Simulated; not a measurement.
# In2O3 (R-3c): V_O, q = 0, part 2 of 2

Aim: the structure, spin and electronic states of V_O in In2O3 (R-3c) with charge 0. The model is a cell of 80 host atoms with 1 O taken out.

Plane-wave PAW DFT, r2SCAN and PBEsol; relaxation and single points of a defect supercell.

So far: Starting point; Relaxing the atoms, r2SCAN.

## (3) Single point on the relaxed structure

Level of this step: plane-wave PAW DFT, r2SCAN; single point of a neutral defect supercell on the structure relaxed with r2SCAN; PAW set soft_1.

Defect states can disperse in a cell of this size, so the energy is taken again at a 2×2×2 shifted mesh, on the relaxed structure. This run also reports how far each state near the gap is spread.

The sampling is now a 2×2×2 shifted mesh.

q0.point/input.yaml

```yaml
crystal:
  checkpoint: "../q0.relax.run"
  host: checkpoint
basis:
  ecutwfc: 500
  xc_grid: 2
hamiltonian:
  xc: r2scan
  pseudopotentials: { kind: paw, paw: { folder: soft_1 } }
kpoints:
  mp_grid: { grid: [2, 2, 2], shift: [0.5, 0.5, 0.5] }
scf:
  occupations: { method: fermi_dirac, width: 0.01 }
  max_iter: 80
output:
  forces: true
  eigenvalues: true
  charged_corrections:
    epsilon: [5.22, 5.22, 4.98]
    static_epsilon: [12.14, 12.14, 15.15]
    defect_position: [0.523294, 0.375, 0.726706]
  eigenstates: { localisation: true }
  populations: true
  band_densities: [{ bands: [v1, v1] }, { bands: [c1, c1] }]
  write_density: true
  write_potential: true
  volumetric_format: npy
checkpoint:
  read: "../q0.relax.run"
  write: "../q0.point.run"
  compress: false
  write_wavefunctions: false
  write_every: 100000
```

Command:

```sh
$ dft run input.yaml --threads 8 --pin off --max-ram 15073MiB --backend cpu --events-out ev --progress --plain --runs-dir out
```

Numbers of over 12 decimals in the logs are rounded to 6 here.

Log:

```text
[...]
crystal.checkpoint: the structure is that of <dir>, a `relax` run, at its step 4: its result, under r2scan at a charge of 0 e; 79 atoms read, 0 with a starting moment; crystal.structure_sha256 for this input is
[...]
Crystal: 79 atoms, lattice volume = 1020.616 Å³
Basis set: ecut = 500 eV, 25859 PW (Γ), exchange–correlation on 180×180×180 points (8 copies of the dense FFT grid, shifted against one another)
Bands: 428, of which v1, the nominal top of the filled ones, is band 349 counted from 1 (348 counted from 0)
Symmetry: 1 space group operations
[...]
k-points: 4 of 8 (time reversal used)
[...]
Stability of the state it starts from, as read at its close in the unpolarized treatment: not read negative (Ritz values of 1 − χ₀K, real part plus size of imaginary part, from 1.0 to 1.1, by its mixing steps under no symmetry)
[...]
SCF iter   9: F=-206323.162230 eV  HF=-206323.162230 eV  |F-HF|=3.32e-9  |Δ(HF+E_count)|=   4.83e-8  Δρ=1.90e-6  dr2=3.54e-8  dr2_τ=3.38e-9  ethr=1.43e-11  ⟨swp⟩=12.5  Hψ=11927  notcnv=0
SCF 1 converged in 9 iterations: F = -206323.162230 eV  dr2 = 3.54e-8
[...]
SCF converged after 9 iterations
Free energy (F): -206323.162230 eV
[...]
Internal energy: -206323.162230 eV  (E = F + TS)
E sigma→0 (E₀):  -206323.162230 eV
Fermi energy:    11.072699 eV
[...]
--- Forces (eV/Å), atoms counted from 1 ---
  atom   1  In     0.00097452     0.00962767    -0.00973084
  atom   2  In     0.07488558    -0.06881462     0.14342609
  [... 3 atoms left out ...]
  atom   6  O     -0.01853818    -0.25783275    -0.00270351
  [... 4 atoms left out ...]
  atom  11  In     0.19031089     0.27043074     0.25673752
  atom  12  In     0.14278278     0.29746777    -0.25622798
  [... 5 atoms left out ...]
  atom  18  O      0.09318831    -0.14185555    -0.26338814
  atom  19  O     -0.14931560     0.02857185    -0.16111827
  [... 17 atoms left out ...]
  atom  37  O     -0.21285133    -0.14350037     0.00204702
  atom  38  O     -0.16685993     0.01088182     0.26191863
  [... 14 atoms left out ...]
  atom  53  In    -0.65092682     0.00320176     0.37623941
  [... 5 atoms left out ...]
  atom  59  O      0.09664308    -0.11571572     0.16146405
  [... 13 atoms left out ...]
  atom  73  In     0.32734367    -0.56116743    -0.37642391
  [... 6 atoms left out ...]
  max |Σ_I F_I| component: 2.65e-4 eV/Å
--- Band table (eV) ---
[...]
[... further k-points left out ...]
--- Löwdin populations: 79 sites ---
  site symbol       q [e]
     0     In     11.7498
     1     In     11.7463
  [... 3 atoms left out ...]
     5      O      6.7807
  [... 4 atoms left out ...]
    10     In     11.8181
    11     In     11.8184
  [... 5 atoms left out ...]
    17      O      6.7766
    18      O      6.7846
  [... 17 atoms left out ...]
    36      O      6.7807
    37      O      6.7766
  [... 14 atoms left out ...]
    52     In     11.9589
  [... 5 atoms left out ...]
    58      O      6.7846
  [... 13 atoms left out ...]
    72     In     11.9599
  [... 6 atoms left out ...]
  spilling = 0.003680 (of n_electrons = 698.000000)
--- Band densities, each state counted as filled ---
  window                                       electrons  max residual (eV)  cut levels
  bands: [v1, v1]                               2.000000             1.7e-9           0
  bands: [c1, c1]                               2.000000             2.2e-4           0
```

The job ended after 2.2 min (8 threads of Arm Neoverse V2, shared host; peak memory 9.6 GiB; 17 min of CPU time).

Under r2SCAN at a 2×2×2 shifted mesh the largest force component on this structure is 0.65 eV/Å, so it isn't at rest in these settings.

From eigenstates.tsv, first k-point; energies on the run's zero. The participation number counts the atoms that a state is spread over, of 79; bands count from 0.

```csv
spin,band,energy (eV),occupation,participation,largest share on,share
both,343,8.319,2.00,38.5,O55,0.05
both,344,8.334,2.00,43.8,O25,0.05
both,345,8.355,2.00,35.8,O8,0.05
both,346,8.360,2.00,48.5,O58,0.04
both,347,8.371,2.00,33.3,O66,0.07
both,348,10.108,2.00,36.0,In73,0.09
both,349,11.487,0.00,30.7,In73,0.10
both,350,12.565,0.00,68.0,In73,0.04
both,351,13.145,0.00,16.1,In53,0.16
both,352,13.315,0.00,28.5,In12,0.09
both,353,13.757,0.00,54.0,In11,0.04
```

Under r2SCAN at the first k-point of a 2×2×2 shifted mesh, the highest filled state is spread over 36 of 79 atoms, and the lowest empty one, 1.38 eV above it, is spread over 31 of 79 atoms.

Valence electrons by atom (Löwdin), nearest atoms first, with the excess over far atoms of the same element, which can also hold differences between inequivalent host sites (the log counts sites from 0):

| atom | distance from the centre (Å) | electrons | excess |
| --- | --- | --- | --- |
| In73 | 2.14 | 11.960 | 0.210 |
| In53 | 2.14 | 11.959 | 0.209 |
| In12 | 2.36 | 11.818 | 0.068 |
| In11 | 2.36 | 11.818 | 0.068 |
| O37 | 2.75 | 6.781 | -0.005 |
| O6 | 2.75 | 6.781 | -0.005 |
| O38 | 2.91 | 6.777 | -0.009 |
| O18 | 2.91 | 6.777 | -0.009 |

Smooth density of the highest filled band in the bc plane at fractional x = 0.523, through the centre, with atoms of O and In within 0.45 Å of it.

Ten steps, logarithmic in the rise over the least value, from '0' (0.000 Å⁻³) to '9' (0.067 Å⁻³), each cell a mean:
```
001111110000011111111000000000111
100011122322233211111000000111221
100012345555544321112110000112222
211212466777765410013321000012233
432663468888887633543443101121133
444697368999998863686554313566423
344367447899999986377434322577632
233313215789999998643202221244431
112221002467899998765200111011001
111122100024678898766420000000001
122122210111346778766310000000000
011112221011013456665310000000000
000111122221001233443200000000000
000000011232211111111000001111100
000000000122222110000000000111111
000000000001112100000000000001111
000100000012211100122000001220010
001331000025641000123200002564100
001343000014652000012210000356510
111011000002442001111100000024530
111100000110111011111100000000111
110011000010000011000110000000001
111011100000000111100111000000001
111111100000001111111111000000000
```
Columns run along b (11.6 Å), rows up along c (11.6 Å). Atoms in or near the plane, at fractional coordinates: O at (0.13, 0.27), O at (0.13, 0.77), O at (0.63, 0.27), O at (0.62, 0.77), In at (0.07, 0.07), O at (0.37, 0.23), In at (0.07, 0.57), In at (0.57, 0.07), O at (0.88, 0.23), O at (0.87, 0.73).

Smooth density of the lowest empty band in the bc plane at fractional x = 0.523, through the centre, with atoms of O and In within 0.45 Å of it.

Ten steps, logarithmic in the rise over the least value, from '0' (0.01 × 1e-2 Å⁻³) to '9' (2.36 × 1e-2 Å⁻³), each cell a mean:
```
333444332222223333344444433333444
322233333333333322223333344444544
211123444555444321112223333455554
113313466666654322232222222234554
246763467888776533456532211443343
247997467899888753578753212687412
234687447899999886468753221599731
333334324688999998744432122268731
443332211467889998765321112212322
442233211124568898766442211222223
454233322221245778876444322122334
444444322232212456776544322223334
444443322222222234454433333223444
433333222222233322233333333444554
322233322223334332222232233455555
311123332112344432111233321245554
235532332232123432344223320123454
326873333268752333477633422577434
433564233248996334346642332599833
454321123313686334542210233257742
455543212221012234454321233311202
553344310011111244424543222222224
554344421111122345543454321123334
445444432232222334555554332223334
```
Columns run along b (11.6 Å), rows up along c (11.6 Å). Atoms in or near the plane, at fractional coordinates: O at (0.13, 0.27), O at (0.13, 0.77), O at (0.63, 0.27), O at (0.62, 0.77), In at (0.07, 0.07), O at (0.37, 0.23), In at (0.07, 0.57), In at (0.57, 0.07), O at (0.88, 0.23), O at (0.87, 0.73).

Electrostatic potential energy in the bc plane at fractional x = 0.523, through the centre, with atoms of O and In within 0.45 Å of it. With pseudopotentials it is smooth inside the atoms' cores, unlike the true potential.

Values in eV, 13 rows by 16 columns, each cell a mean:
```
 14  12  10  11  11   4   2  10  13  12  10  11  11   3   2  11
 13  14  14  14  13   7  -4   4  13  14  14  14  13   5  -8   2
 11  -4   7  12  13  13  11   9  10  -6   8  12  12  -1   5   8
  9  -1  -6  11  11  14  14  11   9  -3  -3  11  11 -12 -21   7
-12 -13   5  13  13  14  14   9 -11 -13   5  13  13  13   4   7
 -4 -23 -16   9  13  14  14  12  -3 -23 -15   9  13  14  14  13
 12   4  -1   9  11   8  10  13  12   4   0   9  11   8  10  13
 13  14  13  13  12   2  -7   6  14  14  13  13  12   1  -7   6
 11  11  13  13  13  10   1   3  11  10  13  13  14  10   1   3
 10 -12  -4  11  10 -15  -8  10  10 -13  -4  11  11 -15  -8  10
  0   1   5  12  11   2 -15   4  -1   1   5  12  12   3 -15   4
-13 -23  -6  12  14  14  14  11 -13 -24  -7  12  14  14  14  11
  6 -12 -13   8  12  12  13  13   7 -12 -13   7  12  12  14  13
```
Columns run along b (11.6 Å; values clipped at the 3rd and 97th percentile), rows up along c (11.6 Å). Atoms in or near the plane, at fractional coordinates: O at (0.13, 0.27), O at (0.13, 0.77), O at (0.63, 0.27), O at (0.62, 0.77), In at (0.07, 0.07), O at (0.37, 0.23), In at (0.07, 0.57), In at (0.57, 0.07), O at (0.88, 0.23), O at (0.87, 0.73).

## (4) Single point, PBEsol

PBEsol on the same structure is run to see how far the result rests on the functional, though not on the errors that semilocal functionals share; the sampling changes too, to one point at (¼, ¼, ¼), so differences hold both changes.

The sampling is now one point at (¼, ¼, ¼).

q0.pbesol/input.yaml

```yaml
crystal:
  checkpoint: "../q0.relax.run"
  host: checkpoint
basis:
  ecutwfc: 420
  xc_grid: 2
hamiltonian:
  xc: pbesol
  pseudopotentials: { kind: paw, paw: { folder: soft_1 }, xc_functional: pbe }
kpoints:
  mp_grid: { grid: [1, 1, 1], shift: [0.25, 0.25, 0.25] }
scf:
  occupations: { method: fermi_dirac, width: 0.01 }
  max_iter: 80
output:
  forces: true
  eigenvalues: true
  charged_corrections:
    epsilon: [5.22, 5.22, 4.98]
    static_epsilon: [12.14, 12.14, 15.15]
    defect_position: [0.523294, 0.375, 0.726706]
checkpoint:
  write: "../q0.pbesol.run"
  compress: false
  write_wavefunctions: false
  write_every: 100000
```

Log:

```text
[...]
Crystal: 79 atoms, lattice volume = 1020.616 Å³
Basis set: ecut = 420 eV, 20049 PW (Γ), exchange–correlation on 160×160×160 points (8 copies of the dense FFT grid, shifted against one another)
Bands: 428, of which v1, the nominal top of the filled ones, is band 349 counted from 1 (348 counted from 0)
Symmetry: 1 space group operations
[...]
k-points: 1
[...]
SCF iter   1: F=—  HF=-203188.176669 eV  |F-HF|=—  |Δ(HF+E_count)|=         —  Δρ=6.15e-2  dr2=2.50e1  ethr=3.10e-3  ⟨swp⟩=6.0  Hψ=1599  notcnv=0  defer=3
[...]
SCF iter   4: F=—  HF=-203181.110294 eV  |F-HF|=—  |Δ(HF+E_count)|=   7.50e-3  Δρ=1.29e-3  dr2=2.09e-2  ethr=3.38e-5  ⟨swp⟩=3.0  Hψ=701  notcnv=0  defer=52
[...]
E sigma→0 (E₀):  -203181.122370 eV
Fermi energy:    10.443672 eV
[...]
--- Forces (eV/Å), atoms counted from 1 ---
  atom   1  In     0.00427968     0.00189951    -0.00675271
  atom   2  In    -0.04832294     0.03563509    -0.06357445
  [... 3 atoms left out ...]
  atom   6  O     -0.01031640     0.13414501     0.00972813
  [... 4 atoms left out ...]
  atom  11  In    -0.09098251    -0.12517187    -0.12115712
  atom  12  In    -0.05931836    -0.14507028     0.12183377
  [... 5 atoms left out ...]
  atom  18  O     -0.02261523     0.12609952     0.14004198
  atom  19  O      0.03606335    -0.01027702     0.08443147
  [... 17 atoms left out ...]
  atom  37  O      0.12254323     0.05990363    -0.00985472
  atom  38  O      0.12360735     0.04461636    -0.14254222
  [... 14 atoms left out ...]
  atom  53  In     0.32692897    -0.01943215    -0.19983004
  [... 5 atoms left out ...]
  atom  59  O     -0.02998423     0.02578145    -0.08426278
  [... 13 atoms left out ...]
  atom  73  In    -0.18163011     0.27635604     0.20067751
  [... 6 atoms left out ...]
  max |Σ_I F_I| component: 8.54e-6 eV/Å
--- Band table (eV) ---
[...]
[key lines of the parts left out:]
SCF converged after 9 iterations
Free energy (F): -203181.122370 eV
```

Run time: 18 s. Hardware: 8 threads; peak memory 2.4 GiB.

Under PBEsol at one point at (¼, ¼, ¼) the largest force component on this structure is 0.33 eV/Å, so it isn't at rest in these settings. Filled and empty levels lie 1.32 eV apart, against 1.39 eV under r2SCAN at the same k-points.

From the caveats of place-levels on the r2SCAN run of this state at a 2×2×2 shifted mesh, each cut to its opening words:

- charge 0: a band-filling correction moves a carrier to the host's band edge, which changes its energy by -0.166 eV

## (5) Summary of results

```yaml
charge: 0
total_moment: none, the run has no spin polarisation
energy_gained_in_the_first_finished_relaxation_of_this_state_as_set_up: 1.38 eV, from the randomly displaced start
largest_displacement_from_the_ideal_sites_r2scan: 0.10 Å
atoms_nearest_to_the_centre_r2scan: In 2.14, In 2.14, In 2.36, In 2.36, O 2.75, O 2.75 Å
highest_filled_state_at_the_first_k_point: spread over 36 of 79 atoms
lowest_empty_state_at_the_first_k_point: 1.38 eV above it, spread over 31 of 79 atoms
```

What this shows: At charge 0 the cell relaxes by 1.38 eV from its start (a figure that depends in part on that start) in its first finished relaxation; after the last one (r2SCAN) atoms stand up to 0.10 Å from the ideal sites; at the first k-point the highest filled state is spread over 36 of 79 atoms and the lowest empty one lies 1.38 eV above it. place-levels (r2SCAN) holds charge 0 at 0 μB, and puts (+1/0) at 1.84 eV (with band filling) (no change of the lowest state) and (0/−1) at 1.81 eV (with band filling) (no change of the lowest state) above the valence top, with a gap of 1.80 eV. The energy fell by 1.377 eV from the randomly displaced start; against the sites as typed, In11 ends farthest off, by 0.10 Å, once the mean shift is taken out. Under r2SCAN at a 2×2×2 shifted mesh the largest force component on this structure is 0.65 eV/Å, so it isn't at rest in these settings. Under r2SCAN at a 2×2×2 shifted mesh, the place-levels run that reads this state adds a band-filling term of -0.17 eV, which it does where it finds carriers beyond a band edge of the host. What this leaves open: r2SCAN makes the gap too small and tends to spread out bound carriers; spin–orbit coupling, which can matter with heavy atoms, is left out; force components of up to 0.65 eV/Å remain in a run at the final settings.

[Logs are printed without paths, hosts, clocks, repeated set-up lines and the standing remarks that a program may print on its own settings, such as how far it seeks lower states.]

[Hosts, paths, dates, database ids (printed as entryN), source tags and the programs' standing remarks are cut or masked in the printed files.]

[A defect's name tells the site on which it was built; relaxed atoms can leave that site.]

[For some hosts the program warned that the k-mesh of the response run may be too coarse for force constants and the static dielectric constant; such warnings are not shown here.]
